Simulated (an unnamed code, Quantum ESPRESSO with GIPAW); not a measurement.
# Shieldings and field gradients in LiTaO3

Aim: the magnetic shielding tensor of every site in LiTaO3 and the field gradients at its nuclei.

Program: Quantum ESPRESSO with GIPAW 8.0dev (patched build). Level of theory: DFT, PBEsol, plane-wave PAW (pslibrary 1.0.0 recipes), scalar-relativistic, GIPAW; a patched development version of the program. Results are calculated unless marked as measured.

### 1. Starting point

Symmetry: R3c, No. 161, trigonal system. Conventional cell: a = 5.154 Å, b = 5.154 Å, c = 13.783 Å, α = 90.00°, β = 90.00°, γ = 120.00°. Ta has 6 O at 1.91 to 2.05 Å nearest. O has 2 Ta at 1.91 to 2.05 Å and 2 Li at 2.06 to 2.30 Å nearest. Nearest to Li lie 6 O at 2.06 to 2.30 Å. Farther neighbours and most contacts between anions are not listed.

Structure file:

```cif
data_structure
_symmetry_space_group_name_H-M 'R3c:H'
_symmetry_Int_Tables_number 161
_cell_length_a 5.1540
_cell_length_b 5.1540
_cell_length_c 13.7830
_cell_angle_alpha 90.000
_cell_angle_beta 90.000
_cell_angle_gamma 120.000
_cell_volume 317.08
loop_
_atom_site_label
_atom_site_type_symbol
_atom_site_symmetry_multiplicity
_atom_site_Wyckoff_symbol
_atom_site_fract_x
_atom_site_fract_y
_atom_site_fract_z
_atom_site_occupancy
Ta1 Ta 6 a 0.33333 0.66667 0.16597 1
O1 O 18 b 0.38533 0.37621 0.23678 1
Li1 Li 6 a 0.66667 0.33333 0.11479 1
```

The cell is an entry of the Crystallography Open Database; it need not be the form that is stable at ambient conditions.

This structure had its atoms relaxed beforehand (DFT, PBEsol, plane-wave PAW (pslibrary 1.0.0 recipes), Quantum ESPRESSO with GIPAW), starting from the database entry, since shieldings follow bond lengths closely.

### 2. Self-consistent run

GIPAW is a response on top of the ground state, so the wavefunctions come first. Their errors pass straight into the induced current, hence the tight threshold. No empty states are asked for: the response is solved without them. The mesh has a spacing of 0.37 Å⁻¹ at most. The PAW files were made with ld1.x from the pslibrary 1.0.0 recipes, with GIPAW reconstruction switched on.

Input file scf.in:

```
&control
  calculation = 'scf'
  prefix = 'x'
  outdir = './tmp/'
  pseudo_dir = './'
/
&system
  ibrav = 0
  nat = 10
  ntyp = 3
  ecutwfc = 55
  ecutrho = 330
  nbnd = 34
/
&electrons
  conv_thr = 1.0d-10
  mixing_beta = 0.7
  electron_maxstep = 100
/
ATOMIC_SPECIES
  Ta 180.948 Ta.pbesol-spn-kjpaw_psl.1.0.0-gipaw.UPF
  O 15.999 O.pbesol-n-kjpaw_psl.1.0.0-gipaw.UPF
  Li 6.940 Li.pbesol-sl-kjpaw_psl.1.0.0-gipaw.UPF
CELL_PARAMETERS angstrom
  2.57700000 1.48783164 4.59433333
  -2.57700000 1.48783164 4.59433333
  0.00000000 -2.97566329 4.59433333
ATOMIC_POSITIONS crystal
  Ta 0.50069770 0.50069770 0.50069770
  Ta 1.00069770 1.00069770 1.00069770
  O 0.13943163 0.77233984 0.37788812
  O 0.77233984 0.37788812 0.13943163
  O 0.37788812 0.13943163 0.77233984
  O 0.87788812 0.27233984 0.63943163
  O 0.63943163 0.87788812 0.27233984
  O 0.27233984 0.63943163 0.87788812
  Li 0.21854271 0.21854271 0.21854271
  Li 0.71854271 0.71854271 0.71854271
K_POINTS automatic
  4 4 4 0 0 0
```

Started as:

```bash
$ mpirun -np 4 pw.x -nk 4 -in scf.in > scf.out
```

The log of the run:

```text
using ibrav=0 with symmetry is DISCOURAGED, use correct ibrav instead

     bravais-lattice index     =            0
     lattice parameter (alat)  =      10.3440  a.u.
     unit-cell volume          =     713.2447 (a.u.)^3
     number of atoms/cell      =           10
     number of atomic types    =            3
     number of electrons       =        68.00
     number of Kohn-Sham states=           34
     kinetic-energy cutoff     =      55.0000  Ry
     charge density cutoff     =     330.0000  Ry
     scf convergence threshold =      1.0E-10
     mixing beta               =       0.7000
     number of iterations used =            8  plain     mixing
     Exchange-correlation= SLA-PW-PSX-PSC
                           (   1   4  10   8   0   0   0)
[...]
Ta               13.00   180.94800     Ta( 1.00)
     O                 6.00    15.99900     O ( 1.00)
     Li                3.00     6.94000     Li( 1.00)

      6 Sym. Ops. (no inversion) found ( 3 have fractional translation)
[...]
number of k points=    13
[...]
Dense  grid:    72105 G-vectors     FFT dimensions: (  60,  60,  60)

     Smooth grid:    39287 G-vectors     FFT dimensions: (  50,  50,  50)

     Check: negative core charge=   -0.000002

     Initial potential from superposition of free atoms

     starting charge      67.9888, renormalised to      68.0000
     Starting wfcs are   54 randomized atomic wfcs

     Self-consistent Calculation

     iteration #  1     ecut=    55.00 Ry     beta= 0.70
     Davidson diagonalization with overlap
     ethr =  1.00E-02,  avg # of iterations =  1.0

     total energy              =   -1711.75700157 Ry
     estimated scf accuracy    <       3.35461886 Ry

     iteration #  2     ecut=    55.00 Ry     beta= 0.70
     Davidson diagonalization with overlap
     ethr =  4.93E-03,  avg # of iterations =  8.7

     total energy              =   -1713.07402114 Ry
     estimated scf accuracy    <       4.67825631 Ry

     iteration #  3     ecut=    55.00 Ry     beta= 0.70
     Davidson diagonalization with overlap
     ethr =  4.93E-03,  avg # of iterations =  3.0

     total energy              =   -1712.69669615 Ry
     estimated scf accuracy    <       1.15396316 Ry

[...]
c_bands: 1 eigenvalues not converged on the other pools
[...]
c_bands: 5 eigenvalues not converged on the other pools
[...]
total energy              =   -1713.74844706 Ry
[...]
iteration # 35     ecut=    55.00 Ry     beta= 0.70
     Davidson diagonalization with overlap
     ethr =  3.80E-13,  avg # of iterations =  7.2

     total energy              =   -1713.74844706 Ry
     estimated scf accuracy    <          1.5E-10 Ry

     iteration # 36     ecut=    55.00 Ry     beta= 0.70
     Davidson diagonalization with overlap
     ethr =  2.19E-13,  avg # of iterations =  6.1

     End of self-consistent calculation
     [one-electron energies left out]

!    total energy              =   -1713.74844706 Ry
     total all-electron energy =    -63332.353674 Ry
     estimated scf accuracy    <          4.9E-12 Ry

     The total energy is the sum of the following terms:
     one-electron contribution =    -142.06867896 Ry
     hartree contribution      =     105.92822071 Ry
     xc contribution           =    -132.34269176 Ry
     ewald contribution        =    -328.77826822 Ry
     one-center paw contrib.   =   -1216.48702883 Ry

     convergence has been achieved in  36 iterations
[...]
JOB DONE.
```

Wall time 1.9 min (4 MPI ranks of Arm Neoverse V1, shared host); peak memory 0.72 GiB; 7.6 min of CPU time.

It converged in 36 cycles to an estimated accuracy of 5e-12 Ry, on 13 irreducible k-points.

### 3. GIPAW: job nmr

The job finds the current that a weak uniform field induces (applied as a long wave, q_gipaw) and the field that this current makes at each nucleus. On atoms with p or d valence electrons much of the paramagnetic part arises close to the nucleus, where the PAW partial waves rebuild the true states. pawproj makes the reconstruction use the PAW data sets' own projectors.

Input file nmr.in:

```
&inputgipaw
  job = 'nmr'
  prefix = 'x'
  tmp_dir = './tmp/'
  restart_mode = 'from_scratch'
  verbosity = 'low'
  q_gipaw = 0.01
  spline_ps = .true.
  conv_threshold = 1.0d-11
  use_nmr_macroscopic_shape = .false.
  pawproj(1) = .true.
  pawproj(2) = .true.
  pawproj(3) = .true.
/
```

Started as:

```bash
$ mpirun -np 4 gipaw.x -in nmr.in > nmr.out
```

The log of the run:

```text
[banner, memory and clock lines left out]
[a note of our patched build left out]

     Parallelizing q-star over 1 images

     IMPORTANT: XC functional enforced from input :
     Exchange-correlation= PBESOL
                           (   1   4  10   8   0   0   0)
     Any further DFT definition will be discarded
     Please, verify this is what you really want

     Check: negative core charge=   -0.000002
[...]
WARNING: some symmetry operations do not permute x, y and z, so the susceptibility and the shape term are
     wrong: all shieldings move alike (in wurtzite BN nosym gave 13 and 6 ppm more at 3 and 6 points an axis).
     Run pw.x with nosym, and raise the mesh until the susceptibility stays

     alpha_pv=    133.7697 eV

     spline_ps is .false., expect some extrapolation errors

     q-space interpolation up to    66.00 Rydberg

     GIPAW job: nmr
     NMR macroscopic correction: no
[...]
Computing the magnetic susceptibility     isolve=0    ethr=  0.1000E-10
     Starting from scratch
     k-point #    1 of    13      pool #  1    cpu time:       1.2
[...]
End of magnetic susceptibility calculation

     f-sum rule (1st term):
           -68.3369         -0.0000          0.0000
             0.0000        -68.3369         -0.0000
             0.0000         -0.0000        -68.3518

     f-sum rule (2nd term):
            -1.6696          0.0000         -0.0000
             0.0000         -1.6696         -0.0000
             0.0000         -0.0000         -1.6761

     f-sum rule (should be   -69.9984):
           -70.0065         -0.0000          0.0000
             0.0000        -70.0065         -0.0000
             0.0000         -0.0000        -70.0279

[... susceptibilities left out ...]
     Contributions to the NMR chemical shifts: -------------------------------

     Macroscopic shape contribution in ppm:                    0.00
             0.0000          0.0000          0.0000
             0.0000          0.0000          0.0000
             0.0000          0.0000          0.0000

     Core contribution in ppm:

     Atom  1  Ta  pos: ( -0.000000 -0.000000  1.260755)  core sigma:        9173.71
     Atom  2  Ta  pos: ( -0.000000 -0.000000  2.519752)  core sigma:        9173.71
     Atom  3  O   pos: ( -0.297966  0.042401  1.082452)  core sigma:         270.50
     Atom  4  O   pos: (  0.185703  0.236845  1.082452)  core sigma:         270.50
     Atom  5  O   pos: (  0.112263 -0.279246  1.082452)  core sigma:         270.50
     Atom  6  O   pos: (  0.285085 -0.034964  1.502118)  core sigma:         270.50
     Atom  7  O   pos: ( -0.112263  0.264373  1.502118)  core sigma:         270.50
     Atom  8  O   pos: ( -0.172822 -0.229409  1.502118)  core sigma:         270.50
     Atom  9  Li  pos: ( -0.000000 -0.000000  0.550290)  core sigma:           0.00
     Atom 10  Li  pos: (  0.000000 -0.000000  1.809287)  core sigma:           0.00

     Bare contribution in ppm:

     Atom  1  Ta  pos: ( -0.000000 -0.000000  1.260755)  bare sigma:         -19.38
[...]
Atom  2  Ta  pos: ( -0.000000 -0.000000  2.519752)  bare sigma:         -19.38
[...]
Atom  3  O   pos: ( -0.297966  0.042401  1.082452)  bare sigma:         -38.15
[...]
Atom  4  O   pos: (  0.185703  0.236845  1.082452)  bare sigma:         -38.15
[...]
Atom  5  O   pos: (  0.112263 -0.279246  1.082452)  bare sigma:         -38.15
[...]
Atom  6  O   pos: (  0.285085 -0.034964  1.502118)  bare sigma:         -38.15
[...]
Atom  7  O   pos: ( -0.112263  0.264373  1.502118)  bare sigma:         -38.15
[...]
Atom  8  O   pos: ( -0.172822 -0.229409  1.502118)  bare sigma:         -38.15
[...]
Atom  9  Li  pos: ( -0.000000 -0.000000  0.550290)  bare sigma:          15.97
[...]
Atom 10  Li  pos: (  0.000000 -0.000000  1.809287)  bare sigma:          15.97
[...]
Diamagnetic contribution in ppm:

     Atom  1  Ta  pos: ( -0.000000 -0.000000  1.260755)  dia sigma:         -73.70
[...]
Atom  2  Ta  pos: ( -0.000000 -0.000000  2.519752)  dia sigma:         -73.70
[...]
Atom  3  O   pos: ( -0.297966  0.042401  1.082452)  dia sigma:          17.67
[...]
Atom  4  O   pos: (  0.185703  0.236845  1.082452)  dia sigma:          17.67
[...]
Atom  5  O   pos: (  0.112263 -0.279246  1.082452)  dia sigma:          17.67
[...]
Atom  6  O   pos: (  0.285085 -0.034964  1.502118)  dia sigma:          17.67
[...]
Atom  7  O   pos: ( -0.112263  0.264373  1.502118)  dia sigma:          17.67
[...]
Atom  8  O   pos: ( -0.172822 -0.229409  1.502118)  dia sigma:          17.67
[...]
Atom  9  Li  pos: ( -0.000000 -0.000000  0.550290)  dia sigma:          70.22
[...]
Atom 10  Li  pos: (  0.000000 -0.000000  1.809287)  dia sigma:          70.22
[...]
Paramagnetic contribution in ppm:

     Atom  1  Ta  pos: ( -0.000000 -0.000000  1.260755)  para sigma:       -8187.39
[...]
Atom  2  Ta  pos: ( -0.000000 -0.000000  2.519752)  para sigma:       -8187.39
[...]
Atom  3  O   pos: ( -0.297966  0.042401  1.082452)  para sigma:        -159.50
[...]
Atom  4  O   pos: (  0.185703  0.236845  1.082452)  para sigma:        -159.50
[...]
Atom  5  O   pos: (  0.112263 -0.279246  1.082452)  para sigma:        -159.50
[...]
Atom  6  O   pos: (  0.285085 -0.034964  1.502118)  para sigma:        -159.50
[...]
Atom  7  O   pos: ( -0.112263  0.264373  1.502118)  para sigma:        -159.50
[...]
Atom  8  O   pos: ( -0.172822 -0.229409  1.502118)  para sigma:        -159.50
[...]
Atom  9  Li  pos: ( -0.000000 -0.000000  0.550290)  para sigma:          -1.50
[...]
Atom 10  Li  pos: (  0.000000 -0.000000  1.809287)  para sigma:          -1.50
[...]
Paramagnetic US occ-occ contribution in ppm:

     Atom  1  Ta  pos: ( -0.000000 -0.000000  1.260755)  para_oo sigma:         -43.13
[...]
Atom  2  Ta  pos: ( -0.000000 -0.000000  2.519752)  para_oo sigma:         -43.13
[...]
Atom  3  O   pos: ( -0.297966  0.042401  1.082452)  para_oo sigma:           0.80
[...]
Atom  4  O   pos: (  0.185703  0.236845  1.082452)  para_oo sigma:           0.80
[...]
Atom  5  O   pos: (  0.112263 -0.279246  1.082452)  para_oo sigma:           0.80
[...]
Atom  6  O   pos: (  0.285085 -0.034964  1.502118)  para_oo sigma:           0.80
[...]
Atom  7  O   pos: ( -0.112263  0.264373  1.502118)  para_oo sigma:           0.80
[...]
Atom  8  O   pos: ( -0.172822 -0.229409  1.502118)  para_oo sigma:           0.80
[...]
Atom  9  Li  pos: ( -0.000000 -0.000000  0.550290)  para_oo sigma:          -0.00
[...]
Atom 10  Li  pos: (  0.000000 -0.000000  1.809287)  para_oo sigma:          -0.00
[...]
Paramagnetic US L_R Q_R contribution in ppm:

     Atom  1  Ta  pos: ( -0.000000 -0.000000  1.260755)  para_lq sigma:        2160.75
[...]
Atom  2  Ta  pos: ( -0.000000 -0.000000  2.519752)  para_lq sigma:        2160.75
[...]
Atom  3  O   pos: ( -0.297966  0.042401  1.082452)  para_lq sigma:        -208.46
[...]
Atom  4  O   pos: (  0.185703  0.236845  1.082452)  para_lq sigma:        -208.46
[...]
Atom  5  O   pos: (  0.112263 -0.279246  1.082452)  para_lq sigma:        -208.46
[...]
Atom  6  O   pos: (  0.285085 -0.034964  1.502118)  para_lq sigma:        -208.46
[...]
Atom  7  O   pos: ( -0.112263  0.264373  1.502118)  para_lq sigma:        -208.46
[...]
Atom  8  O   pos: ( -0.172822 -0.229409  1.502118)  para_lq sigma:        -208.46
[...]
Atom  9  Li  pos: ( -0.000000 -0.000000  0.550290)  para_lq sigma:          -0.16
[...]
Atom 10  Li  pos: (  0.000000 -0.000000  1.809287)  para_lq sigma:          -0.16
[...]
Total NMR chemical shifts in ppm: ---------------------------------------
     (adopting the Simpson convention for anisotropy and asymmetry)-----------

     Atom  1  Ta  pos: ( -0.000000 -0.000000  1.260755)  Total sigma:        3010.86
          3043.0090         46.4305          0.0000
           -46.4305       3043.0090         -0.0000
            -0.0000         -0.0000       2946.5623

     Ta      1    anisotropy:    -96.45    eta:    0.0000
[...]
Atom  2  Ta  pos: ( -0.000000 -0.000000  2.519752)  Total sigma:        3010.86
[... its tensor is left out ...]
     Atom  3  O   pos: ( -0.297966  0.042401  1.082452)  Total sigma:        -117.13
           -18.6895        -55.2432        118.2495
           -50.7302       -216.3171        -51.7584
           129.4848        -48.7201       -116.3871

     O       3    anisotropy:    300.19    eta:    0.2002
[...]
Atom  4  O   pos: (  0.185703  0.236845  1.082452)  Total sigma:        -117.13
[... its tensor is left out ...]
     Atom  5  O   pos: (  0.112263 -0.279246  1.082452)  Total sigma:        -117.13
[... its tensor is left out ...]
     Atom  6  O   pos: (  0.285085 -0.034964  1.502118)  Total sigma:        -117.13
[... its tensor is left out ...]
     Atom  7  O   pos: ( -0.112263  0.264373  1.502118)  Total sigma:        -117.13
[... its tensor is left out ...]
     Atom  8  O   pos: ( -0.172822 -0.229409  1.502118)  Total sigma:        -117.13
[... its tensor is left out ...]
     Atom  9  Li  pos: ( -0.000000 -0.000000  0.550290)  Total sigma:          84.52
            85.3789         -0.5191         -0.0000
             0.5191         85.3789          0.0000
            -0.0000          0.0000         82.8024

     Li      9    anisotropy:     -2.58    eta:    0.0000
[...]
Atom 10  Li  pos: (  0.000000 -0.000000  1.809287)  Total sigma:          84.52
[... its tensor is left out ...]
```

Elapsed: 13 min, on 4 MPI ranks; peak memory 0.48 GiB; 53 min of CPU time.

The f-sum rule is met to 0.029 of 70.0 (0.04 %). Converged shieldings require that this miss be small, but a small miss does not prove them. gipaw.x warns that with these symmetry operations the susceptibility and the shape term are unreliable; the other terms are not touched.

From the symmetric part of each tensor, with principal values σ11 ≤ σ22 ≤ σ33: σ_iso is their mean, the span is σ33 − σ11 and the skew 3(σ_iso − σ22)/span. (gipaw.x prints an anisotropy in another convention.)

```tsv
site	atom no.	atoms in cell	σ_iso (ppm)	span (ppm)	skew
Ta	1	2	3011	96	-1.00
O	3	6	-117.1	320.2	0.75
Li	9	2	84.52	2.58	-1.00
```

The macroscopic shape term is switched off. For a spherical sample the valence susceptibility of this run would add about 4 ppm to every site, a rough estimate, since the susceptibility converges slowly and lacks part of the PAW terms, above all in hexagonal and trigonal cells. Differences within the crystal don't depend on it, but shieldings of different compounds can't be compared to better than a few ppm without it.

An axis of order three or more runs through Ta and Li, so two principal values coincide and the skew is ±1. In this run the largest span is that of O (site symmetry 1), with principal values -237.2, -197.2 and 83.0 ppm.

How the isotropic values are made up (ppm). The core part is that of the free atom's core; bare is the current of the smooth valence states; the last two are what the PAW spheres add to the diamagnetic and the paramagnetic current:

```tsv
site	core	bare	reconstruction, dia	reconstruction, para
Ta	9173.7	-19.4	-73.7	-6069.8
O	270.5	-38.2	17.7	-367.2
Li	0.0	16.0	70.2	-1.7
```

(Part 1 of 2 ends here.)

[Banner, clock, file and message-heading lines were taken out of the pw.x and gipaw.x logs.]

[Logs are printed without paths, hosts, clocks, repeated set-up lines and the standing remarks that a program may print on its own settings, such as how far it seeks lower states.]

[Hosts, paths, dates, database ids (printed as entryN), source tags and the programs' standing remarks are cut or masked in the printed files.]

[Where no reference line passes its bar on scatter, no shift is given, so a measured shift of this compound may stand uncompared.]
